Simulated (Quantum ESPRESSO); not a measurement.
# Collinear magnetic orders of CuF2 with Quantum ESPRESSO

A self-consistent run ends on one state, which hangs on the start. Several orders of CuF2 are started in Quantum ESPRESSO and their energies compared.

Main program and level: Quantum ESPRESSO 7.5; PBE with U = 6 eV on Cu d (ortho-atomic projectors); plane waves with GBRV 1.5 PBE potentials, no spin-orbit coupling.

This is a report of a sequence of runs, with most program output left out.

### 1. The starting structure

It takes space group P2_1/c (No. 14, monoclinic). Conventional cell: a = 3.320 Å, b = 4.540 Å, c = 5.343 Å, α = 90.00°, β = 121.44°, γ = 90.00°. Nearest to Cu lie 6 F at 1.91 to 2.31 Å. F has 3 Cu at 1.91 to 2.31 Å nearest. Farther neighbours and most contacts between anions are not listed.

The cell comes from the Crystallography Open Database.

### 2. Run 1, typed as ferro ++

The signs are those of the starting moments on the seeded atoms, the atoms that are given a moment.

pw.in reads:

```
&CONTROL
  calculation = 'scf'
  prefix = 'pwscf'
  outdir = './tmp'
  pseudo_dir = './pseudo'
  disk_io = 'nowf'
/
&SYSTEM
  ibrav = 0
  celldm(1) = 8
  nat = 6
  ntyp = 2
  ecutwfc = 40
  ecutrho = 280
  nbnd = 45
  occupations = 'smearing'
  smearing = 'fd'
  degauss = 0.00367493
  nspin = 2
  starting_magnetization(1) = 0.0526
  starting_magnetization(2) = 0
/
&ELECTRONS
  conv_thr = 1.2d-08
  electron_maxstep = 150
  mixing_beta = 0.3
/
ATOMIC_SPECIES
Cu     63.5460 cu_pbe_v1.2.uspp.F.UPF
F      18.9984 f_pbe_v1.4.uspp.F.UPF
CELL_PARAMETERS alat
   0.7842363417197    0.0000000000000    0.0000000000000
   0.0000000000000    1.0724195757251    0.0000000000000
  -0.6583022279400    0.0000000000000    1.0768918614287
ATOMIC_POSITIONS crystal
Cu      0.0000000000    0.0000000000    0.0000000000
Cu      0.0000000000    0.5000000000    0.5000000000
F       0.2560000000    0.3000000000    0.3000000000
F       0.7440000000    0.8000000000    0.2000000000
F       0.7440000000    0.7000000000    0.7000000000
F       0.2560000000    0.2000000000    0.8000000000
K_POINTS automatic
8 8 8 0 0 0
HUBBARD {ortho-atomic}
U Cu-3d 6.0000
```

The run is started by

```bash
> OMP_NUM_THREADS=1 mpirun -n 4 pw.x -nk 4 -in pw.in > pw.out
```

Wall time 3.9 min (4 MPI ranks of Arm Neoverse V1, shared host); peak memory 0.95 GiB; 16 min of CPU time.

Spin moment in the atom's sphere by atom:

| atom | spin moment in the atom's sphere (μB) |
| --- | --- |
| Cu1 | 0.826 |
| Cu2 | 0.826 |
| F3 | 0.078 |
| F4 | 0.078 |
| F5 | 0.078 |
| F6 | 0.078 |

Read from the output:

| Property | Result |
| --- | --- |
| smearing term TS | 6.63e-12 eV |
| magnetization | 2 μB |
| absolute magnetization | 2.111 μB |
| final state | ferromagnetic |

### 3. Start 2: antiferro +−

pw.in: that of step 2 with these lines changed.

```diff
@@ -11,6 +11,6 @@
   nat = 6
-  ntyp = 2
+  ntyp = 3
   ecutwfc = 40
   ecutrho = 280
-  nbnd = 45
+  nbnd = 44
   occupations = 'smearing'
@@ -20,3 +20,4 @@
   starting_magnetization(1) = 0.0526
-  starting_magnetization(2) = 0
+  starting_magnetization(2) = -0.0526
+  starting_magnetization(3) = 0
 /
@@ -28,3 +29,4 @@
 ATOMIC_SPECIES
-Cu     63.5460 cu_pbe_v1.2.uspp.F.UPF
+Cu1    63.5460 cu_pbe_v1.2.uspp.F.UPF
+Cu2    63.5460 cu_pbe_v1.2.uspp.F.UPF
 F      18.9984 f_pbe_v1.4.uspp.F.UPF
@@ -35,4 +37,4 @@
 ATOMIC_POSITIONS crystal
-Cu      0.0000000000    0.0000000000    0.0000000000
-Cu      0.0000000000    0.5000000000    0.5000000000
+Cu1     0.0000000000    0.0000000000    0.0000000000
+Cu2     0.0000000000    0.5000000000    0.5000000000
 F       0.2560000000    0.3000000000    0.3000000000
@@ -44,2 +46,3 @@
 HUBBARD {ortho-atomic}
-U Cu-3d 6.0000
+U Cu1-3d 6.0000
+U Cu2-3d 6.0000
```

It took 5.5 min on 4 MPI ranks; peak memory 1.2 GiB; 22 min of CPU time.

Spin moment in the atom's sphere by atom:

| atom | spin moment in the atom's sphere (μB) |
| --- | --- |
| Cu1 | 0.810 |
| Cu2 | -0.810 |
| F3 | 0.001 |
| F4 | -0.001 |
| F5 | 0.001 |
| F6 | -0.001 |

Numbers from this step:

```
smearing term TS       : 4.81e-14 eV
magnetization          : 0 μB
absolute magnetization : 1.942 μB
final state            : antiferromagnetic
```

### 4. Run 3, typed as antiferro q=(1/2,1/2,0) +−+−

The cell is doubled to 12 atoms to hold this order. The wavevector q is in fractions of the reciprocal vectors of the crystal's primitive cell, as the cells of these inputs are built from it; moments change sign between cells as cos(2π q·R).

pw.in reads:

```
&CONTROL
  calculation = 'scf'
  prefix = 'pwscf'
  outdir = './tmp'
  pseudo_dir = './pseudo'
  disk_io = 'nowf'
/
&SYSTEM
  ibrav = 0
  celldm(1) = 8
  nat = 12
  ntyp = 3
  ecutwfc = 40
  ecutrho = 280
  nbnd = 83
  occupations = 'smearing'
  smearing = 'fd'
  degauss = 0.00367493
  nspin = 2
  starting_magnetization(1) = 0.0526
  starting_magnetization(2) = -0.0526
  starting_magnetization(3) = 0
/
&ELECTRONS
  conv_thr = 2.4d-08
  electron_maxstep = 150
  mixing_beta = 0.3
/
ATOMIC_SPECIES
Cu1    63.5460 cu_pbe_v1.2.uspp.F.UPF
Cu2    63.5460 cu_pbe_v1.2.uspp.F.UPF
F      18.9984 f_pbe_v1.4.uspp.F.UPF
CELL_PARAMETERS alat
   1.5684726834394    0.0000000000000    0.0000000000000
   0.7842363417197    1.0724195757251    0.0000000000000
  -0.6583022279400    0.0000000000000    1.0768918614287
ATOMIC_POSITIONS crystal
Cu1     0.0000000000    0.0000000000    0.0000000000
Cu2     0.5000000000    0.0000000000    0.0000000000
Cu1     0.7500000000    0.5000000000    0.5000000000
Cu2     0.2500000000    0.5000000000    0.5000000000
F       0.9780000000    0.3000000000    0.3000000000
F       0.4780000000    0.3000000000    0.3000000000
F       0.9720000000    0.8000000000    0.2000000000
F       0.4720000000    0.8000000000    0.2000000000
F       0.0220000000    0.7000000000    0.7000000000
F       0.5220000000    0.7000000000    0.7000000000
F       0.0280000000    0.2000000000    0.8000000000
F       0.5280000000    0.2000000000    0.8000000000
K_POINTS automatic
4 8 8 0 0 0
HUBBARD {ortho-atomic}
U Cu1-3d 6.0000
U Cu2-3d 6.0000
```

It took 11 min on 4 MPI ranks; peak memory 1.7 GiB; 43 min of CPU time.

Spin moment in the atom's sphere by atom:

| atom | spin moment in the atom's sphere (μB) |
| --- | --- |
| Cu1 | 0.817 |
| Cu2 | -0.817 |
| Cu3 | 0.817 |
| Cu4 | -0.817 |
| F5 | 0.078 |
| F6 | -0.078 |
| F7 | 0.000 |
| F8 | 0.000 |
| F9 | 0.000 |
| F10 | 0.000 |
| F11 | 0.078 |
| F12 | -0.078 |

Numbers from this step:

| Property | Result |
| --- | --- |
| smearing term TS | 2.72e-11 eV |
| magnetization | 0 μB |
| absolute magnetization | 4.057 μB |
| final state | antiferromagnetic |

### 5. Start 4: antiferro q=(0,1/2,0) +−+−

This order needs a doubled cell of 12 atoms.

pw.in reads:

```
&CONTROL
  calculation = 'scf'
  prefix = 'pwscf'
  outdir = './tmp'
  pseudo_dir = './pseudo'
  disk_io = 'nowf'
/
&SYSTEM
  ibrav = 0
  celldm(1) = 8
  nat = 12
  ntyp = 3
  ecutwfc = 40
  ecutrho = 280
  nbnd = 83
  occupations = 'smearing'
  smearing = 'fd'
  degauss = 0.00367493
  nspin = 2
  starting_magnetization(1) = 0.0526
  starting_magnetization(2) = -0.0526
  starting_magnetization(3) = 0
/
&ELECTRONS
  conv_thr = 2.4d-08
  electron_maxstep = 150
  mixing_beta = 0.3
/
ATOMIC_SPECIES
Cu1    63.5460 cu_pbe_v1.2.uspp.F.UPF
Cu2    63.5460 cu_pbe_v1.2.uspp.F.UPF
F      18.9984 f_pbe_v1.4.uspp.F.UPF
CELL_PARAMETERS alat
   0.7842363417197    0.0000000000000    0.0000000000000
   0.0000000000000    2.1448391514502    0.0000000000000
  -0.6583022279400    0.0000000000000    1.0768918614287
ATOMIC_POSITIONS crystal
Cu1     0.0000000000    0.0000000000    0.0000000000
Cu2     0.0000000000    0.5000000000    0.0000000000
Cu1     0.0000000000    0.2500000000    0.5000000000
Cu2     0.0000000000    0.7500000000    0.5000000000
F       0.2560000000    0.1500000000    0.3000000000
F       0.2560000000    0.6500000000    0.3000000000
F       0.7440000000    0.4000000000    0.2000000000
F       0.7440000000    0.9000000000    0.2000000000
F       0.7440000000    0.3500000000    0.7000000000
F       0.7440000000    0.8500000000    0.7000000000
F       0.2560000000    0.1000000000    0.8000000000
F       0.2560000000    0.6000000000    0.8000000000
K_POINTS automatic
8 4 8 0 0 0
HUBBARD {ortho-atomic}
U Cu1-3d 6.0000
U Cu2-3d 6.0000
```

It took 11 min on 4 MPI ranks; peak memory 1.9 GiB; 44 min of CPU time.

This step gave:

| Quantity | Value |
| --- | --- |
| smearing term TS | 2.40e-12 eV |
| magnetization | 0 μB |
| absolute magnetization | 4.032 μB |
| final state | antiferromagnetic |
| largest moment | 0.8167 μB |

### 6. Start 5: antiferro q=(1/2,0,0) +−−+

This order needs a doubled cell of 12 atoms.

pw.in reads:

```
&CONTROL
  calculation = 'scf'
  prefix = 'pwscf'
  outdir = './tmp'
  pseudo_dir = './pseudo'
  disk_io = 'nowf'
/
&SYSTEM
  ibrav = 0
  celldm(1) = 8
  nat = 12
  ntyp = 3
  ecutwfc = 40
  ecutrho = 280
  nbnd = 83
  occupations = 'smearing'
  smearing = 'fd'
  degauss = 0.00367493
  nspin = 2
  starting_magnetization(1) = 0.0526
  starting_magnetization(2) = -0.0526
  starting_magnetization(3) = 0
/
&ELECTRONS
  conv_thr = 2.4d-08
  electron_maxstep = 150
  mixing_beta = 0.3
/
ATOMIC_SPECIES
Cu1    63.5460 cu_pbe_v1.2.uspp.F.UPF
Cu2    63.5460 cu_pbe_v1.2.uspp.F.UPF
F      18.9984 f_pbe_v1.4.uspp.F.UPF
CELL_PARAMETERS alat
   1.5684726834394    0.0000000000000    0.0000000000000
   0.0000000000000    1.0724195757251    0.0000000000000
  -0.6583022279400    0.0000000000000    1.0768918614287
ATOMIC_POSITIONS crystal
Cu1     0.0000000000    0.0000000000    0.0000000000
Cu2     0.5000000000    0.0000000000    0.0000000000
Cu2     0.0000000000    0.5000000000    0.5000000000
Cu1     0.5000000000    0.5000000000    0.5000000000
F       0.1280000000    0.3000000000    0.3000000000
F       0.6280000000    0.3000000000    0.3000000000
F       0.3720000000    0.8000000000    0.2000000000
F       0.8720000000    0.8000000000    0.2000000000
F       0.3720000000    0.7000000000    0.7000000000
F       0.8720000000    0.7000000000    0.7000000000
F       0.1280000000    0.2000000000    0.8000000000
F       0.6280000000    0.2000000000    0.8000000000
K_POINTS automatic
4 8 8 0 0 0
HUBBARD {ortho-atomic}
U Cu1-3d 6.0000
U Cu2-3d 6.0000
```

It took 11 min on 4 MPI ranks; peak memory 1.7 GiB.

This step gave:

```yaml
smearing_term_ts: 1.28e-12 eV
magnetization: 0 μB
absolute_magnetization: 3.876 μB
final_state: antiferromagnetic
largest_moment: 0.8093 μB
```

### 7. Start 6: antiferro q=(1/2,1/2,1/2) +−+−

This order needs a doubled cell of 12 atoms.

pw.in reads:

```
&CONTROL
  calculation = 'scf'
  prefix = 'pwscf'
  outdir = './tmp'
  pseudo_dir = './pseudo'
  disk_io = 'nowf'
/
&SYSTEM
  ibrav = 0
  celldm(1) = 8
  nat = 12
  ntyp = 3
  ecutwfc = 40
  ecutrho = 280
  nbnd = 83
  occupations = 'smearing'
  smearing = 'fd'
  degauss = 0.00367493
  nspin = 2
  starting_magnetization(1) = 0.0526
  starting_magnetization(2) = -0.0526
  starting_magnetization(3) = 0
/
&ELECTRONS
  conv_thr = 2.4d-08
  electron_maxstep = 150
  mixing_beta = 0.3
/
ATOMIC_SPECIES
Cu1    63.5460 cu_pbe_v1.2.uspp.F.UPF
Cu2    63.5460 cu_pbe_v1.2.uspp.F.UPF
F      18.9984 f_pbe_v1.4.uspp.F.UPF
CELL_PARAMETERS alat
   1.5684726834394    0.0000000000000    0.0000000000000
   0.7842363417197    1.0724195757251    0.0000000000000
   0.1259341137797    0.0000000000000    1.0768918614287
ATOMIC_POSITIONS crystal
Cu1     0.0000000000    0.0000000000    0.0000000000
Cu2     0.5000000000    0.0000000000    0.0000000000
Cu1     0.5000000000    0.5000000000    0.5000000000
Cu2     0.0000000000    0.5000000000    0.5000000000
F       0.8280000000    0.3000000000    0.3000000000
F       0.3280000000    0.3000000000    0.3000000000
F       0.8720000000    0.8000000000    0.2000000000
F       0.3720000000    0.8000000000    0.2000000000
F       0.6720000000    0.7000000000    0.7000000000
F       0.1720000000    0.7000000000    0.7000000000
F       0.6280000000    0.2000000000    0.8000000000
F       0.1280000000    0.2000000000    0.8000000000
K_POINTS automatic
4 8 8 0 0 0
HUBBARD {ortho-atomic}
U Cu1-3d 6.0000
U Cu2-3d 6.0000
```

Elapsed: 17 min, on 4 MPI ranks; peak memory 2.2 GiB.

Numbers from this step:

- smearing term TS: 1.00e-11 eV
- magnetization: 0 μB
- absolute magnetization: 4.039 μB
- final state: antiferromagnetic
- largest moment: 0.8172 μB

### 8. Run 7, typed as no spin polarisation

pw.in reads:

```
&CONTROL
  calculation = 'scf'
  prefix = 'pwscf'
  outdir = './tmp'
  pseudo_dir = './pseudo'
  disk_io = 'nowf'
/
&SYSTEM
  ibrav = 0
  celldm(1) = 8
  nat = 6
  ntyp = 2
  ecutwfc = 40
  ecutrho = 280
  nbnd = 44
  occupations = 'smearing'
  smearing = 'fd'
  degauss = 0.00367493
/
&ELECTRONS
  conv_thr = 1.2d-08
  electron_maxstep = 150
  mixing_beta = 0.3
/
ATOMIC_SPECIES
Cu     63.5460 cu_pbe_v1.2.uspp.F.UPF
F      18.9984 f_pbe_v1.4.uspp.F.UPF
CELL_PARAMETERS alat
   0.7842363417197    0.0000000000000    0.0000000000000
   0.0000000000000    1.0724195757251    0.0000000000000
  -0.6583022279400    0.0000000000000    1.0768918614287
ATOMIC_POSITIONS crystal
Cu      0.0000000000    0.0000000000    0.0000000000
Cu      0.0000000000    0.5000000000    0.5000000000
F       0.2560000000    0.3000000000    0.3000000000
F       0.7440000000    0.8000000000    0.2000000000
F       0.7440000000    0.7000000000    0.7000000000
F       0.2560000000    0.2000000000    0.8000000000
K_POINTS automatic
8 8 8 0 0 0
HUBBARD {ortho-atomic}
U Cu-3d 6.0000
```

Run time: 80 s. Hardware: 4 MPI ranks; peak memory 0.63 GiB.

Numbers from this step:

| Property | Result |
| --- | --- |
| smearing term TS | 0.02404 eV |
| final state | non-magnetic (no spin polarisation) |

### 9. The states side by side

An order is kept where moments of 0.15 μB or more survive with the typed signs; meshes match where a doubled cell samples the same k points as the first cell.

Orders:

| start | final state | typed order kept | energy over the lowest (meV a seeded atom) | largest site moment (μB) | net moment (μB a cell of the first run) | mesh matched | CPU time (s) |
| --- | --- | --- | --- | --- | --- | --- | --- |
| ferro ++ | ferromagnetic | yes | 21.77 | 0.8259 | 2 | yes | 932.4 |
| antiferro +- | antiferromagnetic | yes | 1.856 | 0.8097 | 0 | yes | 1317 |
| antiferro q=(1/2,1/2,0) +-+- | antiferromagnetic | yes | 12.07 | 0.8171 | 0 | yes | 2589 |
| antiferro q=(0,1/2,0) +-+- | antiferromagnetic | yes | 10.42 | 0.8167 | 0 | yes | 2614 |
| antiferro q=(1/2,0,0) +--+ | antiferromagnetic | yes | 0 | 0.8093 | 0 | yes | 2551 |
| antiferro q=(1/2,1/2,1/2) +-+- | antiferromagnetic | yes | 10.62 | 0.8172 | 0 | yes | 4094 |
| no spin polarisation | non-magnetic | - | 862.5 | 0 | 0 | yes | 318.1 |

### 10. Occupations of the corrected shells in the lowest state

Occupations of the Hubbard shells:

| block | type | shell | spin | electrons | occupation numbers |
| --- | --- | --- | --- | --- | --- |
| 1 | Cu1 | 3d | up | 4.966 | 0.989 0.993 0.994 0.995 0.995 |
| 1 | Cu1 | 3d | down | 4.149 | 0.186 0.986 0.992 0.992 0.993 |
| 2 | Cu2 | 3d | up | 4.149 | 0.186 0.986 0.992 0.992 0.993 |
| 2 | Cu2 | 3d | down | 4.966 | 0.989 0.993 0.994 0.995 0.995 |
| 3 | Cu2 | 3d | up | 4.149 | 0.186 0.986 0.992 0.992 0.993 |
| 3 | Cu2 | 3d | down | 4.966 | 0.989 0.993 0.994 0.995 0.995 |
| 4 | Cu1 | 3d | up | 4.966 | 0.989 0.993 0.994 0.995 0.995 |
| 4 | Cu1 | 3d | down | 4.149 | 0.186 0.986 0.992 0.992 0.993 |

### 11. Outcome

| Quantity | Value |
| --- | --- |
| lowest state found | antiferromagnetic (from antiferro q=(1/2,0,0) +--+) |
| largest site moment | 0.809 μB |
| next state with moments | antiferromagnetic, 1.86 meV a seeded atom higher |
| state without moments (under the same U) | 862 meV a seeded atom higher |

**Reading.** The two lowest states lie so close that the mesh, the smearing, the functional or spin–orbit coupling could swap them. Under a U the spinless run pays the Hubbard penalty of a partly filled shell, so its energy overstates what forming the moments gains. Only these 7 starts were compared; other wavevectors, canted and longer-period orders were not.

[Logs and program files are shortened in this print: banners, set-up blocks, solver, clock and traceback lines can be left out without a mark of their own.]

[Logs are printed without paths, hosts, clocks, repeated set-up lines and the standing remarks that a program may print on its own settings, such as how far it seeks lower states.]

[Hosts, paths, dates, database ids (printed as entryN), source tags and the programs' standing remarks are cut or masked in the printed files.]

[Where a cell is said to come from a database of computed structures, the database is the Materials Project.]
